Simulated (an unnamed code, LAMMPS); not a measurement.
## Site preference of La in place of Sr in glassy 67SiO2-6Al2O3-28SrO (mol %) (102 atoms)

At which site of glassy 67SiO2-6Al2O3-28SrO (mol %) (102 atoms) does La in place of Sr cost least, and what about the site decides it?

Calculated with the unnamed code; Kohn-Sham DFT, PBE, PAW (set soft_2), plane waves.

**1. The structure**

The cell holds 102 atoms: 24 Si, 4 Al, 10 Sr and 64 O. Cell: a = 11.445 Å, b = 11.445 Å, c = 11.445 Å, α = 90.0°, β = 90.0°, γ = 90.0°. 102 atoms (24 Si, 4 Al, 10 Sr, 64 O) placed at random at 2.96 g/cm³, melted at 4000 K for 10 ps at fixed volume with the Morse and Coulomb pair potential with partial charges (Pedone, Malavasi, Menziani, Cormack and Segre, J. Phys. Chem. B 110, 11780 (2006)). Quenched from 4000 K to 300 K at 10 K/ps and fixed volume, held 10 ps at zero pressure.

Limits known from the start: The quench rate of 10 K/ps far exceeds what a furnace or splat quench reaches, so expect more defects and frozen-in strain than in a real sample. The network of bonds at the start is that of the classical potential that made the cell, and needn't be the one that DFT or experiment would give. Only the Γ point is sampled, in a cell whose shortest periodic width is 11 Å.

**2. Single point at the start**

A single point comes first, to see the forces before anything moves.

Input file input.yaml:

```yaml
crystal:
  lattice:
    - [11.44481, 0.0, 0.0]
    - [0.0, 11.44481, 0.0]
    - [0.0, 0.0, 11.44481]
  atoms:
    - { symbol: Si, position: [0.15695, 0.17581, 0.46634] }
    - { symbol: Si, position: [0.64993, 0.19192, 0.36449] }
    - { symbol: Si, position: [0.52782, 0.67128, 0.84554] }
    - { symbol: Si, position: [0.36012, 0.64454, 0.62596] }
    - { symbol: Si, position: [0.37865, 0.19267, 0.61978] }
    - { symbol: Si, position: [0.16927, 0.81558, 0.53456] }
    - { symbol: Si, position: [0.48419, 0.60167, 0.30157] }
    - { symbol: Si, position: [0.56334, 0.92971, 0.76875] }
    - { symbol: Si, position: [0.9139, 0.7681, 0.90153] }
    - { symbol: Si, position: [0.89324, 0.51386, 0.81816] }
    - { symbol: Si, position: [0.53144, 0.3989, 0.4899] }
    - { symbol: Si, position: [0.10771, 0.1054, 0.8772] }
    - { symbol: Si, position: [0.06679, 0.41653, 0.36547] }
    - { symbol: Si, position: [0.95327, 0.66591, 0.44466] }
    - { symbol: Si, position: [0.25247, 0.06105, 0.23586] }
    - { symbol: Si, position: [0.33236, 0.94561, 0.89481] }
    - { symbol: Si, position: [0.88052, 0.25978, 0.23954] }
    - { symbol: Si, position: [0.79231, 0.46188, 0.0667] }
    - { symbol: Si, position: [0.98932, 0.94337, 0.69265] }
    - { symbol: Si, position: [0.78702, 0.90834, 0.08581] }
    - { symbol: Si, position: [0.65228, 0.45895, 0.72688] }
    - { symbol: Si, position: [0.40946, 0.53639, 0.04831] }
    - { symbol: Si, position: [0.68607, 0.11005, 0.93655] }
    - { symbol: Si, position: [0.55515, 0.00108, 0.5186] }
    - { symbol: Al, position: [0.74589, 0.68596, 0.23172] }
    - { symbol: Al, position: [0.56987, 0.34883, 0.95652] }
    - { symbol: Al, position: [0.3901, 0.84818, 0.36178] }
    - { symbol: Al, position: [0.01628, 0.03941, 0.13568] }
    - { symbol: Sr, position: [0.16114, 0.37174, 0.68345] }
    - { symbol: Sr, position: [0.1881, 0.75754, 0.11794] }
    - { symbol: Sr, position: [0.09532, 0.40301, 0.04387] }
    - { symbol: Sr, position: [0.85647, 0.18428, 0.68185] }
    - { symbol: Sr, position: [0.356, 0.20241, 0.9533] }
    - { symbol: Sr, position: [0.53948, 0.9714, 0.17146] }
    - { symbol: Sr, position: [0.90735, 0.96156, 0.40169] }
    - { symbol: Sr, position: [0.171, 0.65747, 0.8382] }
    - { symbol: Sr, position: [0.67346, 0.7078, 0.5507] }
    - { symbol: Sr, position: [0.35799, 0.32866, 0.26201] }
    - { symbol: O, position: [0.27437, 0.56489, 0.02967] }
    - { symbol: O, position: [0.65104, 0.09267, 0.46749] }
    - { symbol: O, position: [0.80162, 0.4471, 0.73564] }
    - { symbol: O, position: [0.03894, 0.05242, 0.98582] }
    - { symbol: O, position: [0.46088, 0.53151, 0.17794] }
    - { symbol: O, position: [0.71371, 0.82374, 0.16731] }
    - { symbol: O, position: [0.80251, 0.57909, 0.13603] }
    - { symbol: O, position: [0.23238, 0.03647, 0.87483] }
    - { symbol: O, position: [0.89888, 0.94682, 0.16219] }
    - { symbol: O, position: [0.45734, 0.08479, 0.57346] }
    - { symbol: O, position: [0.14851, 0.43448, 0.26061] }
    - { symbol: O, position: [0.486, 0.627, 0.96435] }
    - { symbol: O, position: [0.86693, 0.70714, 0.34384] }
    - { symbol: O, position: [0.42303, 0.98472, 0.99235] }
    - { symbol: O, position: [0.48284, 0.48506, 0.39219] }
    - { symbol: O, position: [0.24121, 0.18156, 0.57885] }
    - { symbol: O, position: [0.41407, 0.66886, 0.75474] }
    - { symbol: O, position: [0.03105, 0.06726, 0.76028] }
    - { symbol: O, position: [0.12972, 0.99097, 0.22213] }
    - { symbol: O, position: [0.94465, 0.34634, 0.32664] }
    - { symbol: O, position: [0.42983, 0.40543, 0.99852] }
    - { symbol: O, position: [0.87057, 0.6684, 0.55824] }
    - { symbol: O, position: [0.8622, 0.65399, 0.84164] }
    - { symbol: O, position: [0.66777, 0.44553, 0.01361] }
    - { symbol: O, position: [0.82491, 0.34355, 0.14124] }
    - { symbol: O, position: [0.01998, 0.51095, 0.78176] }
    - { symbol: O, position: [0.01491, 0.53468, 0.42247] }
    - { symbol: O, position: [0.26022, 0.15463, 0.14228] }
    - { symbol: O, position: [0.63729, 0.03726, 0.8245] }
    - { symbol: O, position: [0.96782, 0.84475, 0.79101] }
    - { symbol: O, position: [0.58022, 0.80342, 0.83389] }
    - { symbol: O, position: [0.53691, 0.1716, 0.2828] }
    - { symbol: O, position: [0.71679, 0.02037, 0.04633] }
    - { symbol: O, position: [0.97357, 0.17132, 0.19865] }
    - { symbol: O, position: [0.59976, 0.46044, 0.59907] }
    - { symbol: O, position: [0.51243, 0.91834, 0.41488] }
    - { symbol: O, position: [0.88107, 0.46159, 0.95477] }
    - { symbol: O, position: [0.1304, 0.24532, 0.88416] }
    - { symbol: O, position: [0.23201, 0.13908, 0.35808] }
    - { symbol: O, position: [0.62069, 0.64808, 0.30215] }
    [... 18 atom lines left out ...]
    - { symbol: O, position: [0.05851, 0.75785, 0.46315] }
    - { symbol: O, position: [0.34881, 0.96066, 0.25041] }
    - { symbol: O, position: [0.82127, 0.84752, 0.96531] }
    - { symbol: O, position: [0.59964, 0.92108, 0.63212] }
    - { symbol: O, position: [0.5978, 0.36667, 0.80798] }
    - { symbol: O, position: [0.63394, 0.32524, 0.42527] }
kpoints:
  mp_grid: { grid: [1, 1, 1] }
hamiltonian:
  xc: pbe
scf:
  occupations: { method: gaussian, width: 0.025 }
output:
  forces: true
```

The run is started by

```sh
dft run input.yaml --threads 4 --pin off --max-ram 8192MiB --backend cpu --events-out ev --progress --plain --runs-dir out
```

Numbers of over 12 decimals in the logs are rounded to 6 here.

The log of the run:

```text
[...]
Pseudopotentials: kind: paw
Pseudopotential: Si, paw, valence charge 4, recommended cutoff 420 eV (normal), Si.paw
Pseudopotential: Al, paw, valence charge 3, recommended cutoff 420 eV (normal), Al.paw
Pseudopotential: Sr, paw, valence charge 10, recommended cutoff 420 eV (normal), Sr.paw
Pseudopotential: O, paw, valence charge 6, recommended cutoff 420 eV (normal), O.paw
[... 5 lines on functional and potentials left out ...]
Crystal: 102 atoms, lattice volume = 1499.083 Å³
Basis set: ecut = 420 eV, 29279 PW (Γ), exchange–correlation on 160×160×160 points (8 copies of the dense FFT grid, shifted against one another)
Bands: 398, of which v1, the nominal top of the filled ones, is band 296 counted from 1 (295 counted from 0)
Symmetry: 1 space group operations
Space group: P1 (ITA 1), of the structure as read, at distance tolerance 1.1e-4 Å
k-points: 1
[... 9 lines on functional and potentials left out ...]
Initial density: superposition of atomic densities (neutral atoms: chi_scale 0, normalization atom), corrected by the library's trained network
Initial wavefunctions: pseudopotential atomic-orbital guess
[...]
SCF iter   1: F=—  HF=-89288.671944 eV  |F-HF|=—  |Δ(HF+E_count)|=         —  Δρ=1.98e-3  dr2=7.58e-2  ethr=1.77e-3  ⟨swp⟩=7.0  Hψ=2047  notcnv=0  defer=79
preconditioner: auto → Resta (q_TF=auto, 2.337 Å⁻¹)  ε∞=3.2  [insulator: Δε(μ)=2.777 eV  Ē_g=15.336 eV  σ=0.025 eV  W_gap=1.00  n_scr=340 (ndim 8)  ℏωp=22.9 eV  f_vac=0.130  D(μ)=0.00/eV (n_scr^D=0)  ε∞_Penn≈3.2]
SCF iter   2: F=—  HF=-89288.681317 eV  |F-HF|=—  |Δ(HF+E_count)|=   9.37e-3  Δρ=1.04e-3  dr2=1.82e-2  ethr=1.28e-5  ⟨swp⟩=2.0  Hψ=656  notcnv=0  defer=98
SCF iter   3: F=—  HF=-89288.686195 eV  |F-HF|=—  |Δ(HF+E_count)|=   4.88e-3  Δρ=4.92e-4  dr2=5.32e-3  ethr=3.07e-6  ⟨swp⟩=2.0  Hψ=528  notcnv=0  defer=43
automatic band count: iteration 3 solves 343 bands in place of 398: the levels show a gap, and the empty bands left out lie too high to hold charge; the band table lists the bands solved (type scf.n_extra_bands for more)
SCF iter   4: F=—  HF=-89288.686642 eV  |F-HF|=—  |Δ(HF+E_count)|=   4.47e-4  Δρ=1.52e-4  dr2=4.46e-4  ethr=8.98e-7  ⟨swp⟩=2.0  Hψ=526  notcnv=0  defer=43
SCF iter   5: F=—  HF=-89288.686812 eV  |F-HF|=—  |Δ(HF+E_count)|=   1.69e-4  Δρ=1.04e-4  dr2=1.44e-4  ethr=7.54e-8  ⟨swp⟩=2.0  Hψ=537  notcnv=0  defer=43
SCF iter   6: F=—  HF=-89288.686865 eV  |F-HF|=—  |Δ(HF+E_count)|=   5.32e-5  Δρ=2.53e-5  dr2=1.06e-5  ethr=2.44e-8  ⟨swp⟩=2.0  Hψ=550  notcnv=0  defer=43
SCF iter   7: F=—  HF=-89288.686459 eV  |F-HF|=—  |Δ(HF+E_count)|=   4.06e-4  Δρ=1.21e-5  dr2=1.98e-6  ethr=1.80e-9  ⟨swp⟩=2.0  Hψ=593  notcnv=0  defer=43
SCF iter   8: F=—  HF=-89288.686460 eV  |F-HF|=—  |Δ(HF+E_count)|=   1.41e-6  Δρ=5.83e-6  dr2=4.67e-7  ethr=3.35e-10  ⟨swp⟩=2.0  Hψ=584  notcnv=0  defer=43
SCF iter   9: F=-89288.686460 eV  HF=-89288.686460 eV  |F-HF|=2.35e-8  |Δ(HF+E_count)|=   1.86e-7  Δρ=1.70e-6  dr2=4.67e-8  ethr=1.69e-11  ⟨swp⟩=3.0  Hψ=1455  notcnv=0
SCF 1 converged in 9 iterations: F = -89288.686460 eV  dr2 = 4.67e-8
[...]
SCF converged after 9 iterations
Free energy (F): -89288.686460 eV
Harris-Foulkes:  -89288.686460 eV  (|F-HF|=2.35e-8)
Internal energy: -89288.686460 eV  (E = F + TS)
E sigma→0 (E₀):  -89288.686460 eV
Fermi energy:    6.019682 eV
--- Per-component energies (eV) ---
[...]
Σ components = -89288.686460   (vs F -89288.686460, Δ=0.00e0)
--- Forces (eV/Å), atoms counted from 1 ---
  atom   1  Si     1.89402898     3.43878231    -0.40782402
  atom   2  Si    -3.11218589     2.26659010    -0.28837945
  atom   3  Si    -0.60944403     1.26509309    -4.67216857
  atom   4  Si     0.84522602     0.72881915    -1.10296476
[...]
atom 102  O      1.14865374    -1.08586610    -0.37030508
  max |Σ_I F_I| component: 1.61e-4 eV/Å
```

Elapsed: 16 s, on 4 threads of Arm Neoverse V1, shared host; peak memory 1.9 GiB.

The r.m.s. force at the start is 1.4 eV/Å.

**3. Relaxation**

The atoms are relaxed in the fixed cell, aiming at the force tolerance of the input.

Input file input.yaml:

```yaml
crystal:
  lattice:
    - [11.44481, 0.0, 0.0]
    - [0.0, 11.44481, 0.0]
    - [0.0, 0.0, 11.44481]
  atoms:
    [... the 102 atom lines of step 2 ...]
kpoints:
  mp_grid: { grid: [1, 1, 1] }
hamiltonian:
  xc: pbe
scf:
  occupations: { method: gaussian, width: 0.025 }
output:
  forces: true
relax:
  f_tol: 0.05
  max_steps: 120
```

The log of the run:

```text
[...]
Crystal: 102 atoms, lattice volume = 1499.083 Å³
Basis set: ecut = 420 eV, 29279 PW (Γ), exchange–correlation on 160×160×160 points (8 copies of the dense FFT grid, shifted against one another)
Bands: 398, of which v1, the nominal top of the filled ones, is band 296 counted from 1 (295 counted from 0)
Symmetry: 1 space group operations
[...]
k-points: 1
[...]
SCF iter   1: F=—  HF=-89288.671944 eV  |F-HF|=—  |Δ(HF+E_count)|=         —  Δρ=1.98e-3  dr2=7.58e-2  ethr=1.77e-3  ⟨swp⟩=7.0  Hψ=2047  notcnv=0  defer=79
[...]
SCF iter   5: F=—  HF=-89288.686433 eV  |F-HF|=—  |Δ(HF+E_count)|=   1.60e-4  Δρ=1.04e-4  dr2=1.46e-4  ethr=7.57e-8  ⟨swp⟩=2.0  Hψ=537  notcnv=0  defer=98
SCF iter   6: F=-89288.686457 eV  HF=-89288.686450 eV  |F-HF|=6.14e-6  |Δ(HF+E_count)|=   1.69e-5  Δρ=2.55e-5  dr2=1.08e-5  ethr=1.06e-8  ⟨swp⟩=3.0  Hψ=1260  notcnv=0
SCF 1 converged in 6 iterations: F = -89288.686457 eV  dr2 = 1.08e-5
[...]
relax step   1: F+E_penalty+E_count = -89288.68645656 eV  Δ(F+E_penalty+E_count) = +0.000e0 eV  max|allowed force component| = 5.237e0 eV/Å  Δτ_max = 0.0000 Å  (6 SCF iters, dr2 threshold 6.25e-5 eV, accepted)
[...]
relax step   2: F+E_penalty+E_count = -89293.61373016 eV  Δ(F+E_penalty+E_count) = -4.927e0 eV  max|allowed force component| = 2.598e0 eV/Å  Δτ_max = 0.1950 Å  (6 SCF iters, dr2 threshold 1.00e-4 eV, accepted)
[...]
relax step   3: F+E_penalty+E_count = -89296.20952355 eV  Δ(F+E_penalty+E_count) = -2.596e0 eV  max|allowed force component| = 1.284e0 eV/Å  Δτ_max = 0.1942 Å  (7 SCF iters, dr2 threshold 1.00e-4 eV, accepted)
relax step   4: F+E_penalty+E_count = -89297.00469345 eV  Δ(F+E_penalty+E_count) = -7.952e-1 eV  max|allowed force component| = 8.283e-1 eV/Å  Δτ_max = 0.2000 Å  (6 SCF iters, dr2 threshold 1.00e-4 eV, accepted)
relax step   5: F+E_penalty+E_count = -89297.59252895 eV  Δ(F+E_penalty+E_count) = -5.878e-1 eV  max|allowed force component| = 3.734e-1 eV/Å  Δτ_max = 0.2000 Å  (6 SCF iters, dr2 threshold 1.00e-4 eV, accepted)
relax step   6: F+E_penalty+E_count = -89297.75173615 eV  Δ(F+E_penalty+E_count) = -1.592e-1 eV  max|allowed force component| = 5.249e-1 eV/Å  Δτ_max = 0.2000 Å  (7 SCF iters, dr2 threshold 2.83e-5 eV, accepted)
relax step   7: F+E_penalty+E_count = -89297.91007848 eV  Δ(F+E_penalty+E_count) = -1.583e-1 eV  max|allowed force component| = 1.617e-1 eV/Å  Δτ_max = 0.2000 Å  (6 SCF iters, dr2 threshold 5.60e-5 eV, accepted)
relax step   8: F+E_penalty+E_count = -89297.96161978 eV  Δ(F+E_penalty+E_count) = -5.154e-2 eV  max|allowed force component| = 1.560e-1 eV/Å  Δτ_max = 0.2000 Å  (10 SCF iters, accepted)
relax step   9: F+E_penalty+E_count = -89297.93527015 eV  Δ(F+E_penalty+E_count) = +2.635e-2 eV  max|allowed force component| = 2.450e-1 eV/Å  Δτ_max = 0.2000 Å  (10 SCF iters, rejected (line search))
relax step  10: F+E_penalty+E_count = -89297.99636738 eV  Δ(F+E_penalty+E_count) = -3.475e-2 eV  max|allowed force component| = 1.086e-1 eV/Å  Δτ_max = 0.0915 Å  (10 SCF iters, accepted)
relax step  11: F+E_penalty+E_count = -89297.99761177 eV  Δ(F+E_penalty+E_count) = -1.244e-3 eV  max|allowed force component| = 1.221e-1 eV/Å  Δτ_max = 0.0318 Å  (6 SCF iters, dr2 threshold 5.72e-6 eV, accepted)
relax step  12: F+E_penalty+E_count = -89298.00336299 eV  Δ(F+E_penalty+E_count) = -5.751e-3 eV  max|allowed force component| = 2.981e-2 eV/Å  Δτ_max = 0.0196 Å  (5 SCF iters, dr2 threshold 7.22e-6 eV, accepted)
[...]
relax step  13: F+E_penalty+E_count = -89298.00336488 eV  Δ(F+E_penalty+E_count) = -1.887e-6 eV  max|allowed force component| = 2.986e-2 eV/Å  Δτ_max = 0.0000 Å  (4 SCF iters, accepted)
SCF converged after 4 iterations
Free energy (F): -89298.003365 eV
[...]
Internal energy: -89298.003365 eV  (E = F + TS)
E sigma→0 (E₀):  -89298.003365 eV
Fermi energy:    5.821326 eV
[...]
Σ components = -89298.003365   (vs F -89298.003365, Δ=0.00e0)
--- Forces (eV/Å), atoms counted from 1 ---
  atom   1  Si    -0.00864924    -0.01577710    -0.00325813
  atom   2  Si    -0.01647472    -0.00213777    -0.00490327
  atom   3  Si     0.00036573     0.00261021     0.00587976
  atom   4  Si    -0.00863765     0.00972707     0.00018468
[...]
atom 102  O     -0.00026996    -0.00171882    -0.00637711
  max |Σ_I F_I| component: 1.32e-4 eV/Å
--- Relaxed structure (13 steps of the walk, 12 accepted, 0 SCFs on fresh bases) ---
  F+E_penalty+E_count = -89298.00336488 eV   max|allowed force component| = 2.986e-2 eV/Å
  atoms:
    - { symbol: Si, position: [0.143216, 0.193476, 0.469173] }
    - { symbol: Si, position: [0.651944, 0.189523, 0.371385] }
    - { symbol: Si, position: [0.521138, 0.673744, 0.832822] }
    - { symbol: Si, position: [0.348340, 0.642827, 0.617284] }
[...]
- { symbol: O, position: [0.651838, 0.315997, 0.440423] }
```

The job ended after 2.7 min (4 threads; peak memory 1.9 GiB).

The relaxation converged after 13 steps, 9.32 eV below its start, with a largest force component of 0.030 eV/Å.

**4. Single point at the relaxed geometry**

The electronic structure is read at the final geometry, in a run of its own.

Input file input.yaml:

```yaml
crystal:
  lattice:
    - [11.44481, 0.0, 0.0]
    - [0.0, 11.44481, 0.0]
    - [0.0, 0.0, 11.44481]
  atoms:
    - { symbol: Si, position: [0.14322, 0.19348, 0.46917] }
    - { symbol: Si, position: [0.65194, 0.18952, 0.37138] }
    - { symbol: Si, position: [0.52114, 0.67374, 0.83282] }
    - { symbol: Si, position: [0.34834, 0.64283, 0.61728] }
    - { symbol: Si, position: [0.38086, 0.20405, 0.60788] }
    - { symbol: Si, position: [0.15168, 0.80105, 0.54213] }
    [... 90 atom lines left out ...]
    - { symbol: O, position: [0.02521, 0.76165, 0.48646] }
    - { symbol: O, position: [0.33384, 0.93887, 0.26335] }
    - { symbol: O, position: [0.84104, 0.84867, 0.97372] }
    - { symbol: O, position: [0.58922, 0.91485, 0.62962] }
    - { symbol: O, position: [0.60761, 0.36145, 0.78313] }
    - { symbol: O, position: [0.65184, 0.316, 0.44042] }
kpoints:
  mp_grid: { grid: [1, 1, 1] }
hamiltonian:
  xc: pbe
scf:
  occupations: { method: gaussian, width: 0.025 }
output:
  forces: true
  stress: true
  populations: true
  dos:
    method: { smearing: { sigma: 0.08 } }
    de: 0.1
    projected: { site_lists: { Al: [Al], O: [O], Si: [Si], Sr: [Sr] } }
  eigenvalues: true
  write_density: true
  write_potential: true
  volumetric_format: npy
```

The log of the run:

```text
[...]
Crystal: 102 atoms, lattice volume = 1499.083 Å³
Basis set: ecut = 420 eV, 29279 PW (Γ), exchange–correlation on 160×160×160 points (8 copies of the dense FFT grid, shifted against one another)
Bands: 398, of which v1, the nominal top of the filled ones, is band 296 counted from 1 (295 counted from 0)
Symmetry: 1 space group operations
[...]
k-points: 1
[...]
SCF iter   1: F=—  HF=-89297.984249 eV  |F-HF|=—  |Δ(HF+E_count)|=         —  Δρ=1.71e-3  dr2=5.10e-2  ethr=1.77e-3  ⟨swp⟩=7.0  Hψ=2047  notcnv=0  defer=94
[...]
SCF iter   9: F=-89298.003366 eV  HF=-89298.003366 eV  |F-HF|=1.61e-8  |Δ(HF+E_count)|=   2.42e-8  Δρ=1.13e-6  dr2=2.01e-8  ethr=1.69e-11  ⟨swp⟩=20.0  Hψ=3932  notcnv=0
SCF 1 converged in 9 iterations: F = -89298.003366 eV  dr2 = 2.01e-8
[...]
SCF converged after 9 iterations
Free energy (F): -89298.003366 eV
[...]
Internal energy: -89298.003366 eV  (E = F + TS)
E sigma→0 (E₀):  -89298.003366 eV
Fermi energy:    5.821297 eV
[...]
--- Forces (eV/Å), atoms counted from 1 ---
  atom   1  Si    -0.01184332    -0.01781538    -0.00081249
  atom   2  Si    -0.01586920    -0.00101835    -0.00230070
  atom   3  Si     0.00073760     0.00369837     0.00634546
  atom   4  Si    -0.00873558     0.00683976     0.00158322
  atom   5  Si     0.01014631     0.00121846     0.00895014
  atom   6  Si    -0.00685499    -0.00215554     0.00440353
  atom   7  Si     0.00045606    -0.00662358    -0.01605827
  atom   8  Si    -0.00440093    -0.00061682    -0.00907152
  atom   9  Si    -0.00697096     0.01924704     0.00435675
  atom  10  Si     0.00494947    -0.00226718     0.00190696
  atom  11  Si    -0.00143478     0.01445409    -0.00698260
  atom  12  Si     0.00878289     0.02772788     0.00802700
  atom  13  Si    -0.00738209     0.00417395    -0.01906680
  atom  14  Si     0.01443071     0.00938852    -0.00178671
[...]
atom 101  O      0.00890527    -0.00404577    -0.01511656
  atom 102  O     -0.00153297    -0.00258381    -0.00681239
  max |Σ_I F_I| component: 1.71e-4 eV/Å
--- Stress (GPa, compression-positive) ---
       -0.657339       0.420795      -0.791592
        0.420796      -0.375666       1.095957
       -0.791594       1.095953      -0.461452
  P = ⅓ Tr σ = -0.4982 GPa (-4.982 kbar)
--- Band table (eV) ---
[...]
--- Löwdin populations: 102 sites ---
  site symbol       q [e]
     0     Si      2.3581
     1     Si      2.3436
     2     Si      2.2548
[...]
101      O      6.7965
  spilling = 0.013096 (of n_electrons = 592.000000)
```

The job ended after 27 s (4 threads; peak memory 2 GiB).

The run gave:

* free energy: -89298.0034 eV
* free energy per atom: -875.4706 eV/atom
* SCF cycles: 9
* pressure: -0.4982 GPa
* r.m.s. force component: 0.00828 eV/Å
* longest force: 0.03456 eV/Å
* Fermi energy: 5.821 eV
* gap (highest filled to lowest empty level): 3.852 eV
* spilling of the projection: 0.0131

(Part 1 of 3 ends here.)

[Logs are printed without paths, hosts, clocks, repeated set-up lines and the standing remarks that a program may print on its own settings, such as how far it seeks lower states.]

[Hosts, paths, dates, database ids (printed as entryN), source tags and the programs' standing remarks are cut or masked in the printed files.]
